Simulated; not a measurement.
**CdBrCl (model structure) sheet: optical absorption**

Wanted: the polarisability per area and the absorbance of a CdBrCl (model structure) sheet. The structure is a model built here, which may or may not match a known phase.

Calculated with an electronic-structure code; DFT, PBE, plane-wave PAW, default files, scalar-relativistic, independent-particle optical response without local fields.

**1. Starting point**

The cell holds 3 atoms: 1 Cd, 1 Br and 1 Cl. Cell: a = 4.307 Å, b = 4.304 Å, c = 29.704 Å, α = 90.0°, β = 90.0°, γ = 89.9°. The Cl of the upper face replaced by Br in a single layer of CdCl2. Vacuum lies along c. The height across the vacuum is the one that the program set for its solve, not the one typed.

As a file:

```cif
data_structure
_symmetry_space_group_name_H-M 'P 1'
_symmetry_Int_Tables_number 1
_cell_length_a 4.3069
_cell_length_b 4.3035
_cell_length_c 29.7041
_cell_angle_alpha 90.000
_cell_angle_beta 90.000
_cell_angle_gamma 89.909
_cell_volume 550.56
loop_
_atom_site_label
_atom_site_type_symbol
_atom_site_fract_x
_atom_site_fract_y
_atom_site_fract_z
_atom_site_occupancy
Cd1 Cd 0.00859 0.49801 0.31688 1
Br2 Br 0.50759 0.51475 0.36649 1
Cl3 Cl 0.00000 0.00000 0.26711 1
```

**2. Relaxation**

Spectra hang on bond lengths, so the cell is first brought to its minimum.

This step: DFT, PBE, plane-wave PAW, default files, scalar-relativistic, relaxation.

Contents of input.yaml:

```yaml
crystal:
  lattice:
    - [4.30688265, 0.0, 0.0]
    - [0.00685821, 4.30353311, 0.0]
    - [0.0, 0.0, 18.82076046]
  atoms:
    - { symbol: Cd, position: [0.00858746, 0.49800599, 0.5001266] }
    - { symbol: Br, position: [0.50758646, 0.51474692, 0.57842594] }
    - { symbol: Cl, position: [0.0, 0.0, 0.42157406] }
  periodic: [true, true, false]
kpoints:
  mp_grid: { grid: [5, 5, 1] }
scf:
  occupations: { method: fermi_dirac, width: 0.05 }
hamiltonian:
  xc: pbe
  pseudopotentials: { kind: paw }
output:
  forces: true
  stress: true
relax:
  f_tol: 0.02
  max_steps: 50
  cell: {}
```

Command:

```sh
$ dft run input.yaml --threads 4 --pin off --max-ram 8192MiB --backend cpu --events-out ev --progress --plain --runs-dir out
```

Numbers of over 12 decimals in the logs are rounded to 6 here.

Log:

```text
Warning: crystal.periodic: the lattice vector that does not repeat stood 0.000° off the slab's normal, 18.821 Å along it as the deck builds it. The run solves the slab on a vector along the normal, 29.704 Å long, with every atom where it was (on the deck's vector they left 15.87 Å outside them, and the widest stretch free of ions among them is 1.48 Å). A fractional position that the run reports is one of the run's ce [...]
crystal.periodic: the lattice vector that does not repeat stood 0.000° off the slab's normal, 18.821 Å along it as the deck builds it. The run solves the slab on a vector along the normal, 29.704 Å long, with every atom where it was (on the deck's vector they left 15.87 Å outside them, and the widest stretch free of ions among them is 1.48 Å). A fractional position that the run reports is one of the run's cell, which [...]
Engine: dft, aarch64-unknown-linux-gnu
Pseudopotentials: kind: paw
Pseudopotential: Cd, paw, valence charge 20, recommended cutoff 420 eV (normal), Cd.paw
Pseudopotential: Br, paw, valence charge 7, recommended cutoff 420 eV (normal), Br.paw
Pseudopotential: Cl, paw, valence charge 7, recommended cutoff 420 eV (normal), Cl.paw
Functional definition: PBE
  parameter kappa = 0.804
  parameter beta = 0.066725
  exchange = pbe_x(kappa = kappa, mu = beta*pi^2/3)
  correlation = pbe_c(beta = beta)
Crystal: 3 atoms, lattice volume = 550.561 Å³
Basis set: ecut = 420 eV, 10691 PW (Γ), exchange–correlation on 60×60×400 points (8 copies of the dense FFT grid, shifted against one another)
Bands: 21, of which v1, the nominal top of the filled ones, is band 17 counted from 1 (16 counted from 0)
Symmetry: 1 space group operations
Space group: P1 (ITA 1), of the structure as read, at distance tolerance 8.2e-5 Å
k-points: 13 of 25 (time reversal used)
Non-local potential: Cd, projectors of the file, l = 0: 3, l = 1: 2, l = 2: 2, l = 3: 1
Non-local potential: Br, projectors of the file, l = 0: 2, l = 1: 2, l = 2: 2
Non-local potential: Cl, projectors of the file, l = 0: 2, l = 1: 2, l = 2: 2
PAW form: soft (Blöchl's): semilocal exchange-correlation on the pseudo side does not see the compensation charge
PAW one-centre angular grid: Cd, 590 points (default); XC on 64 Gauss nodes
PAW one-centre angular grid: Br, 110 points (default); XC on 64 Gauss nodes
PAW one-centre angular grid: Cl, 110 points (default); XC on 64 Gauss nodes
Initial density: superposition of atomic densities (neutral atoms: chi_scale 0, normalization atom), corrected by the library's trained network
Initial wavefunctions: pseudopotential atomic-orbital guess
Functional: x = pbe(κ = 0.804, μ = 0.219515), c = pbe(β = 0.066725)
SCF iter   1: F=—  HF=-12119.936340 eV  |F-HF|=—  |Δ(HF+E_count)|=         —  Δρ=3.88e-4  dr2=3.29e-3  ethr=1.77e-3  ⟨swp⟩=13.8  Hψ=2097  notcnv=0
preconditioner: auto → Resta (q_TF=auto, 1.715 Å⁻¹)  ε∞=1.5  [insulator: Δε(μ)=3.156 eV  Ē_g=11.560 eV  σ=0.050 eV  W_gap=1.00  n_scr=52 (ndim 8)  ℏωp=8.1 eV  f_vac=0.795  D(μ)=0.00/eV (n_scr^D=0)  ε∞_Penn≈1.5  vacuum switching on, ρ_ref=9.7e-3 e/Å³]
SCF iter   2: F=—  HF=-12119.938692 eV  |F-HF|=—  |Δ(HF+E_count)|=   2.35e-3  Δρ=2.65e-4  dr2=1.18e-3  ethr=9.66e-6  ⟨swp⟩=3.9  Hψ=872  notcnv=0
SCF iter   3: F=—  HF=-12119.938624 eV  |F-HF|=—  |Δ(HF+E_count)|=   6.77e-5  Δρ=1.17e-4  dr2=1.08e-4  ethr=3.49e-6  ⟨swp⟩=2.2  Hψ=347  notcnv=0
SCF iter   4: F=—  HF=-12119.939034 eV  |F-HF|=—  |Δ(HF+E_count)|=   4.10e-4  Δρ=9.68e-5  dr2=7.65e-5  ethr=3.18e-7  ⟨swp⟩=3.7  Hψ=711  notcnv=0
SCF iter   5: F=—  HF=-12119.938921 eV  |F-HF|=—  |Δ(HF+E_count)|=   1.13e-4  Δρ=2.30e-5  dr2=3.71e-6  ethr=2.25e-7  ⟨swp⟩=2.5  Hψ=417  notcnv=0
SCF iter   6: F=—  HF=-12119.938932 eV  |F-HF|=—  |Δ(HF+E_count)|=   1.04e-5  Δρ=4.44e-6  dr2=1.72e-7  ethr=1.09e-8  ⟨swp⟩=2.8  Hψ=516  notcnv=0
SCF iter   7: F=-12119.938932 eV  HF=-12119.938932 eV  |F-HF|=5.74e-9  |Δ(HF+E_count)|=   9.52e-8  Δρ=1.94e-6  dr2=2.12e-8  ethr=2.94e-10  ⟨swp⟩=6.5  Hψ=1194  notcnv=0
SCF 1 converged in 7 iterations: F = -12119.938932 eV  dr2 = 2.12e-8
  greatest PAW one-centre occupation: 1.000 electrons in one spin orbital (limit 2), on the Cd atom at site 0 (counted from 0), in its partial waves of l = 0
relax step   1: F+E_penalty+E_count = -12119.93893189 eV  Δ(F+E_penalty+E_count) = +0.000e0 eV  max|allowed force component| = 7.517e-1 eV/Å  Δτ_max = 0.0000 Å  P = -0.680 N/m  Ω = 550.561 Å³  fix = [c, alpha, beta]  reactions: c +0.000 N/m; alpha +0.000, beta +0.000 N/m/rad  (7 SCF iters, dr2 threshold 1.00e-7 eV, accepted)
Crystal: 3 atoms, lattice volume = 542.721 Å³
Basis set: ecut = 420 eV, 10543 PW (Γ), exchange–correlation on 60×60×400 points (8 copies of the dense FFT grid, shifted against one another)
Initial density: handed on by an earlier stage of this run
Initial wavefunctions: those handed on with the density
iter 1 solved again at ethr=2.82e-4 eV; its pass at ethr=3.10e-3 eV (dr2=9.58e-2 eV) is discarded
SCF iter   1: F=—  HF=-12120.010163 eV  |F-HF|=—  |Δ(HF+E_count)|=         —  Δρ=1.62e-3  dr2=9.42e-2  ethr=2.82e-4  ⟨swp⟩=2.1  Hψ=1926  notcnv=0
preconditioner: auto → Resta (q_TF=auto, 1.719 Å⁻¹)  ε∞=1.5  [insulator: Δε(μ)=3.196 eV  Ē_g=11.634 eV  σ=0.050 eV  W_gap=1.00  n_scr=52 (ndim 8)  ℏωp=8.1 eV  f_vac=0.795  D(μ)=0.00/eV (n_scr^D=0)  ε∞_Penn≈1.5  vacuum switching on, ρ_ref=9.8e-3 e/Å³]
SCF iter   2: F=—  HF=-12119.992135 eV  |F-HF|=—  |Δ(HF+E_count)|=   1.80e-2  Δρ=1.52e-3  dr2=2.81e-2  ethr=2.77e-4  ⟨swp⟩=5.4  Hψ=767  notcnv=0
SCF iter   3: F=—  HF=-12119.986159 eV  |F-HF|=—  |Δ(HF+E_count)|=   5.98e-3  Δρ=5.69e-4  dr2=1.57e-3  ethr=8.25e-5  ⟨swp⟩=3.2  Hψ=487  notcnv=0
SCF iter   4: F=—  HF=-12119.985889 eV  |F-HF|=—  |Δ(HF+E_count)|=   2.70e-4  Δρ=1.29e-4  dr2=1.21e-4  ethr=4.61e-6  ⟨swp⟩=2.0  Hψ=461  notcnv=0
SCF iter   5: F=—  HF=-12119.985820 eV  |F-HF|=—  |Δ(HF+E_count)|=   6.93e-5  Δρ=4.96e-5  dr2=1.01e-5  ethr=3.56e-7  ⟨swp⟩=2.7  Hψ=484  notcnv=0
SCF iter   6: F=—  HF=-12119.985823 eV  |F-HF|=—  |Δ(HF+E_count)|=   3.62e-6  Δρ=1.83e-5  dr2=2.41e-6  ethr=2.98e-8  ⟨swp⟩=3.2  Hψ=597  notcnv=0
SCF iter   7: F=-12119.985822 eV  HF=-12119.985823 eV  |F-HF|=9.44e-8  |Δ(HF+E_count)|=   6.28e-7  Δρ=5.28e-6  dr2=1.95e-7  ethr=8.82e-10  ⟨swp⟩=4.8  Hψ=1372  notcnv=0
SCF 2 converged in 7 iterations: F = -12119.985822 eV  dr2 = 1.95e-7
relax step   2: F+E_penalty+E_count = -12119.98582246 eV  Δ(F+E_penalty+E_count) = -4.689e-2 eV  max|allowed force component| = 2.614e-1 eV/Å  Δτ_max = 0.0860 Å  P = -0.338 N/m  Ω = 542.721 Å³  energy of the carried Pulay correction = +1.994e-4 eV  fix = [c, alpha, beta]  reactions: c +0.000 N/m; alpha +0.000, beta -0.000 N/m/rad  (7 SCF iters, dr2 threshold 3.00e-7 eV, accepted)
Crystal: 3 atoms, lattice volume = 537.802 Å³
Basis set: ecut = 420 eV, 10451 PW (Γ), exchange–correlation on 60×60×400 points (8 copies of the dense FFT grid, shifted against one another)
iter 1 solved again at ethr=1.55e-5 eV; its pass at ethr=3.10e-3 eV (dr2=5.27e-3 eV) is discarded
SCF iter   1: F=—  HF=-12119.996926 eV  |F-HF|=—  |Δ(HF+E_count)|=         —  Δρ=4.95e-4  dr2=5.31e-3  ethr=1.55e-5  ⟨swp⟩=2.0  Hψ=1877  notcnv=0
preconditioner: auto → Resta (q_TF=auto, 1.722 Å⁻¹)  ε∞=1.5  [insulator: Δε(μ)=2.950 eV  Ē_g=11.646 eV  σ=0.050 eV  W_gap=1.00  n_scr=52 (ndim 8)  ℏωp=8.2 eV  f_vac=0.794  D(μ)=0.00/eV (n_scr^D=0)  ε∞_Penn≈1.5  vacuum switching on, ρ_ref=9.8e-3 e/Å³]
SCF iter   2: F=—  HF=-12119.995899 eV  |F-HF|=—  |Δ(HF+E_count)|=   1.03e-3  Δρ=3.89e-4  dr2=1.54e-3  ethr=1.55e-5  ⟨swp⟩=3.1  Hψ=516  notcnv=0
SCF iter   3: F=—  HF=-12119.995623 eV  |F-HF|=—  |Δ(HF+E_count)|=   2.76e-4  Δρ=1.63e-4  dr2=1.26e-4  ethr=4.54e-6  ⟨swp⟩=2.6  Hψ=409  notcnv=0
SCF iter   4: F=—  HF=-12119.995469 eV  |F-HF|=—  |Δ(HF+E_count)|=   1.53e-4  Δρ=4.07e-5  dr2=8.90e-6  ethr=3.71e-7  ⟨swp⟩=2.1  Hψ=425  notcnv=0
SCF iter   5: F=—  HF=-12119.995470 eV  |F-HF|=—  |Δ(HF+E_count)|=   4.61e-7  Δρ=1.12e-5  dr2=5.23e-7  ethr=2.62e-8  ⟨swp⟩=2.8  Hψ=489  notcnv=0
SCF iter   6: F=-12119.995470 eV  HF=-12119.995470 eV  |F-HF|=2.37e-8  |Δ(HF+E_count)|=   2.84e-7  Δρ=3.25e-6  dr2=5.31e-8  ethr=8.82e-10  ⟨swp⟩=6.0  Hψ=1142  notcnv=0
SCF 3 converged in 6 iterations: F = -12119.995470 eV  dr2 = 5.31e-8
relax step   3: F+E_penalty+E_count = -12119.99546998 eV  Δ(F+E_penalty+E_count) = -9.648e-3 eV  max|allowed force component| = 4.481e-2 eV/Å  Δτ_max = 0.0274 Å  P = -0.341 N/m  Ω = 537.802 Å³  energy of the carried Pulay correction = +3.265e-4 eV  fix = [c, alpha, beta]  reactions: c -0.000 N/m; alpha -0.000, beta +0.000 N/m/rad  (6 SCF iters, dr2 threshold 3.00e-7 eV, accepted)
[...]
relax step   4: F+E_penalty+E_count = -12120.00515442 eV  Δ(F+E_penalty+E_count) = -9.684e-3 eV  max|allowed force component| = 9.557e-2 eV/Å  Δτ_max = 0.0471 Å  P = -0.213 N/m  Ω = 523.666 Å³  energy of the carried Pulay correction = +7.003e-4 eV  fix = [c, alpha, beta]  reactions: c -0.000 N/m; alpha +0.000, beta +0.000 N/m/rad  (6 SCF iters, dr2 threshold 3.00e-7 eV, accepted)
[...]
relax step   5: F+E_penalty+E_count = -12120.00836556 eV  Δ(F+E_penalty+E_count) = -3.211e-3 eV  max|allowed force component| = 5.318e-2 eV/Å  Δτ_max = 0.0218 Å  P = -0.054 N/m  Ω = 513.347 Å³  energy of the carried Pulay correction = +9.816e-4 eV  fix = [c, alpha, beta]  reactions: c +0.000 N/m; alpha -0.000, beta -0.000 N/m/rad  (6 SCF iters, dr2 threshold 3.00e-7 eV, accepted)
[...]
relax step   6: F+E_penalty+E_count = -12120.00874260 eV  Δ(F+E_penalty+E_count) = -3.770e-4 eV  max|allowed force component| = 3.194e-3 eV/Å  Δτ_max = 0.0062 Å  P = -0.013 N/m  Ω = 511.549 Å³  energy of the carried Pulay correction = +1.031e-3 eV  fix = [c, alpha, beta]  reactions: c -0.000 N/m; alpha +0.000, beta -0.000 N/m/rad  (5 SCF iters, dr2 threshold 1.77e-7 eV, accepted)
Initial wavefunctions: pseudopotential atomic-orbital guess (no wavefunctions were taken with the density)
iter 1 solved again at ethr=9.16e-6 eV; its pass at ethr=3.10e-3 eV (dr2=3.12e-3 eV) is discarded
SCF iter   1: F=—  HF=-12120.007668 eV  |F-HF|=—  |Δ(HF+E_count)|=         —  Δρ=5.48e-5  dr2=2.59e-6  ethr=9.16e-6  ⟨swp⟩=3.5  Hψ=2855  notcnv=0
eigensolver tolerance schedule: the retry pair's looser diagonalisation over-reported the residual by 1203.89 of it (diagonalisation noise at an unbounded share of the residual, at the tolerance the schedule requests for it); recorded, not acted on — ethr = c·dr2/N_el stays at c = 1.0e-1
preconditioner: auto → Resta (q_TF=auto, 1.736 Å⁻¹)  ε∞=1.5  [insulator: Δε(μ)=3.013 eV  Ē_g=11.694 eV  σ=0.050 eV  W_gap=1.00  n_scr=48 (ndim 8)  ℏωp=8.4 eV  f_vac=0.789  D(μ)=0.00/eV (n_scr^D=0)  ε∞_Penn≈1.5  vacuum switching on, ρ_ref=9.9e-3 e/Å³]
SCF iter   2: F=—  HF=-12120.007666 eV  |F-HF|=—  |Δ(HF+E_count)|=   2.17e-6  Δρ=2.48e-5  dr2=7.31e-7  ethr=7.60e-9  ⟨swp⟩=3.8  Hψ=756  notcnv=0
SCF iter   3: F=—  HF=-12120.007666 eV  |F-HF|=—  |Δ(HF+E_count)|=   6.65e-7  Δρ=8.97e-6  dr2=9.00e-8  ethr=2.15e-9  ⟨swp⟩=2.1  Hψ=374  notcnv=0
SCF iter   4: F=—  HF=-12120.007666 eV  |F-HF|=—  |Δ(HF+E_count)|=   8.35e-8  Δρ=1.24e-6  dr2=7.31e-9  ethr=2.65e-10  ⟨swp⟩=3.0  Hψ=575  notcnv=0
SCF iter   5: F=—  HF=-12120.007666 eV  |F-HF|=—  |Δ(HF+E_count)|=  3.53e-10  Δρ=4.96e-7  dr2=7.61e-10  ethr=2.15e-11  ⟨swp⟩=2.7  Hψ=462  notcnv=0
SCF iter   6: F=—  HF=-12120.007666 eV  |F-HF|=—  |Δ(HF+E_count)|=  4.33e-10  Δρ=2.02e-7  dr2=2.07e-10  ethr=2.24e-12  ⟨swp⟩=2.9  Hψ=471  notcnv=0
SCF iter   7: F=-12120.007666 eV  HF=-12120.007666 eV  |F-HF|=4.00e-11  |Δ(HF+E_count)|=  6.37e-11  Δρ=5.70e-8  dr2=1.33e-11  ethr=1.00e-12  ⟨swp⟩=7.2  Hψ=1756  notcnv=0
SCF 7 converged in 7 iterations: F = -12120.007666 eV  dr2 = 1.33e-11
relax step   7: F+E_penalty+E_count = -12120.00766632 eV  Δ(F+E_penalty+E_count) = +1.076e-3 eV  max|allowed force component| = 3.187e-3 eV/Å  Δτ_max = 0.0000 Å  P = -0.013 N/m  Ω = 511.549 Å³  fix = [c, alpha, beta]  reactions: c +0.000 N/m; alpha -0.000, beta -0.000 N/m/rad  stress off target by 2.49e-2 N/m on what of the cell is left free  SCF on the basis re-selected at this cell (its energy is not comparable with the rows above)  (7 SCF iters)
basis re-selected at this cell: Δ(F+E_penalty+E_count) = +1.076e-3 eV, ΔP = -0.000 N/m vs the last step (what re-selecting the basis moved, of the pressure what is left beyond the Pulay correction that the steps carried, after the strain that the cell walked since its last selection, with what the two solves' SCF thresholds leave and, on support functions, any second-order correction that the steps lacked; it is no m [...]
SCF converged after 7 iterations
Free energy (F): -12120.007666 eV
Harris-Foulkes:  -12120.007666 eV  (|F-HF|=4.00e-11)
Internal energy: -12120.007666 eV  (E = F + TS)
E sigma→0 (E₀):  -12120.007666 eV
Fermi energy:    -5.725580 eV
--- Per-component energies (eV) ---
  E_band       = -957.509002
  E_kinetic    = 797.149984
  E_local      = -42236.058975  (includes V_loc(G=0)·N_el)
  E_nonlocal   = 133.420370
  E_hartree    = 20671.606746
  E_xc         = -546.460111
  E_vxc        = -444.608315  (∫ρ·V_xc dr)
  E_paw        = -6990.506795  (= ΣΔE_a)
  E_vpaw       = -550.625782  (= ΣTr[D̂ρ^β])
  E_aug_tail   = 0.000104  (compensation charges beyond the density's cutoff)
  E_ewald      = 16050.841011
  E_smearing   = -0.000000  (= −TS)
  E_closure    = 0.000000  (closes the sum)
  Σ components = -12120.007666   (vs F -12120.007666, Δ=0.00e0)
--- Forces (eV/Å), atoms counted from 1 ---
  atom   1  Cd    -0.00039450    -0.00057320    -0.00318692
  atom   2  Br     0.00020264     0.00066333     0.00194980
  atom   3  Cl     0.00019754    -0.00008954     0.00123737
  max |Σ_I F_I| component: 5.68e-6 eV/Å
--- 2D stress c σ (N/m, compression-positive) ---
       -0.024937      -0.000555       0.000000
       -0.000555      -0.000316       0.000000
        0.000000       0.000000      -0.000000
  P = ½ c Tr σ = -0.0126 N/m
--- Relaxed structure (6 steps of the walk, 6 accepted, 1 SCFs on fresh bases) ---
  F+E_penalty+E_count = -12120.00766632 eV   max|allowed force component| = 3.187e-3 eV/Å   (the final SCF, on the basis selected at the relaxed cell)
  cell:  # Å, volume = 511.5493 Å³
    - [4.209143, -0.000595428, 0]
    - [0.00610761, 4.091445, 0]
    - [0, 0, 29.704143]
  atoms:
    - { symbol: Cd, position: [0.00546726, 0.504506, 0.315312] }
    - { symbol: Br, position: [0.505430, 0.503823, 0.369125] }
    - { symbol: Cl, position: [0.005277, 0.00442374, 0.266054] }
```

Wall time 24 s (4 threads of Arm Neoverse V1, shared host); peak memory 0.75 GiB; 88 s of CPU time.

With the open boundary the program solves in a cell lengthened to 29.7 Å along the normal; volumes below are of that cell.

The steps of the relaxation:

| step | energy less that of the first step (eV) | largest force component (eV/Å) | volume (Å³) |
| --- | --- | --- | --- |
| 1 | 0.0000 | 0.7517 | 550.56 |
| 2 | -0.0469 | 0.2614 | 542.72 |
| 3 | -0.0565 | 0.0448 | 537.80 |
| 4 | -0.0662 | 0.0956 | 523.67 |
| 5 | -0.0694 | 0.0532 | 513.35 |
| 6 | -0.0698 | 0.0032 | 511.55 |
| 7* | -0.0687 | 0.0032 | 511.55 |

Relaxation steps marked * repeat the geometry before them on a plane-wave basis chosen anew for their cell, so energy and pressure can jump there.

| cell as run | before | after | change |
| --- | --- | --- | --- |
| a (Å) | 4.307 | 4.209 | -2.3 % |
| b (Å) | 4.304 | 4.091 | -4.9 % |
| γ (°) | 89.91 | 89.92 | +0.0 % |

The atoms that moved most (Å, along periodic axes as changes of fractional coordinates times the final cell, across vacuum about the mean position):

| atom | dx | dy | dz | length |
| --- | --- | --- | --- | --- |
| Br2 | -0.009 | -0.045 | 0.078 | 0.090 |
| Cd1 | -0.013 | 0.027 | -0.047 | 0.055 |
| Cl3 | 0.022 | 0.018 | -0.031 | 0.043 |

The relaxed structure:

```cif
data_structure
_symmetry_space_group_name_H-M 'P 1'
_symmetry_Int_Tables_number 1
_cell_length_a 4.2091
_cell_length_b 4.0914
_cell_length_c 29.7041
_cell_angle_alpha 90.000
_cell_angle_beta 90.000
_cell_angle_gamma 89.923
_cell_volume 511.55
loop_
_atom_site_label
_atom_site_type_symbol
_atom_site_fract_x
_atom_site_fract_y
_atom_site_fract_z
_atom_site_occupancy
Cd1 Cd 0.00547 0.50451 0.31531 1
Br2 Br 0.50543 0.50382 0.36913 1
Cl3 Cl 0.00528 0.00442 0.26605 1
```

The relaxation ends with a largest force component of 0.0032 eV/Å.

(Part 1 of 2 ends here.)

[Logs are printed without paths, hosts, clocks, repeated set-up lines and the standing remarks that a program may print on its own settings, such as how far it seeks lower states.]

[Hosts, paths, dates, database ids (printed as entryN), source tags and the programs' standing remarks are cut or masked in the printed files.]
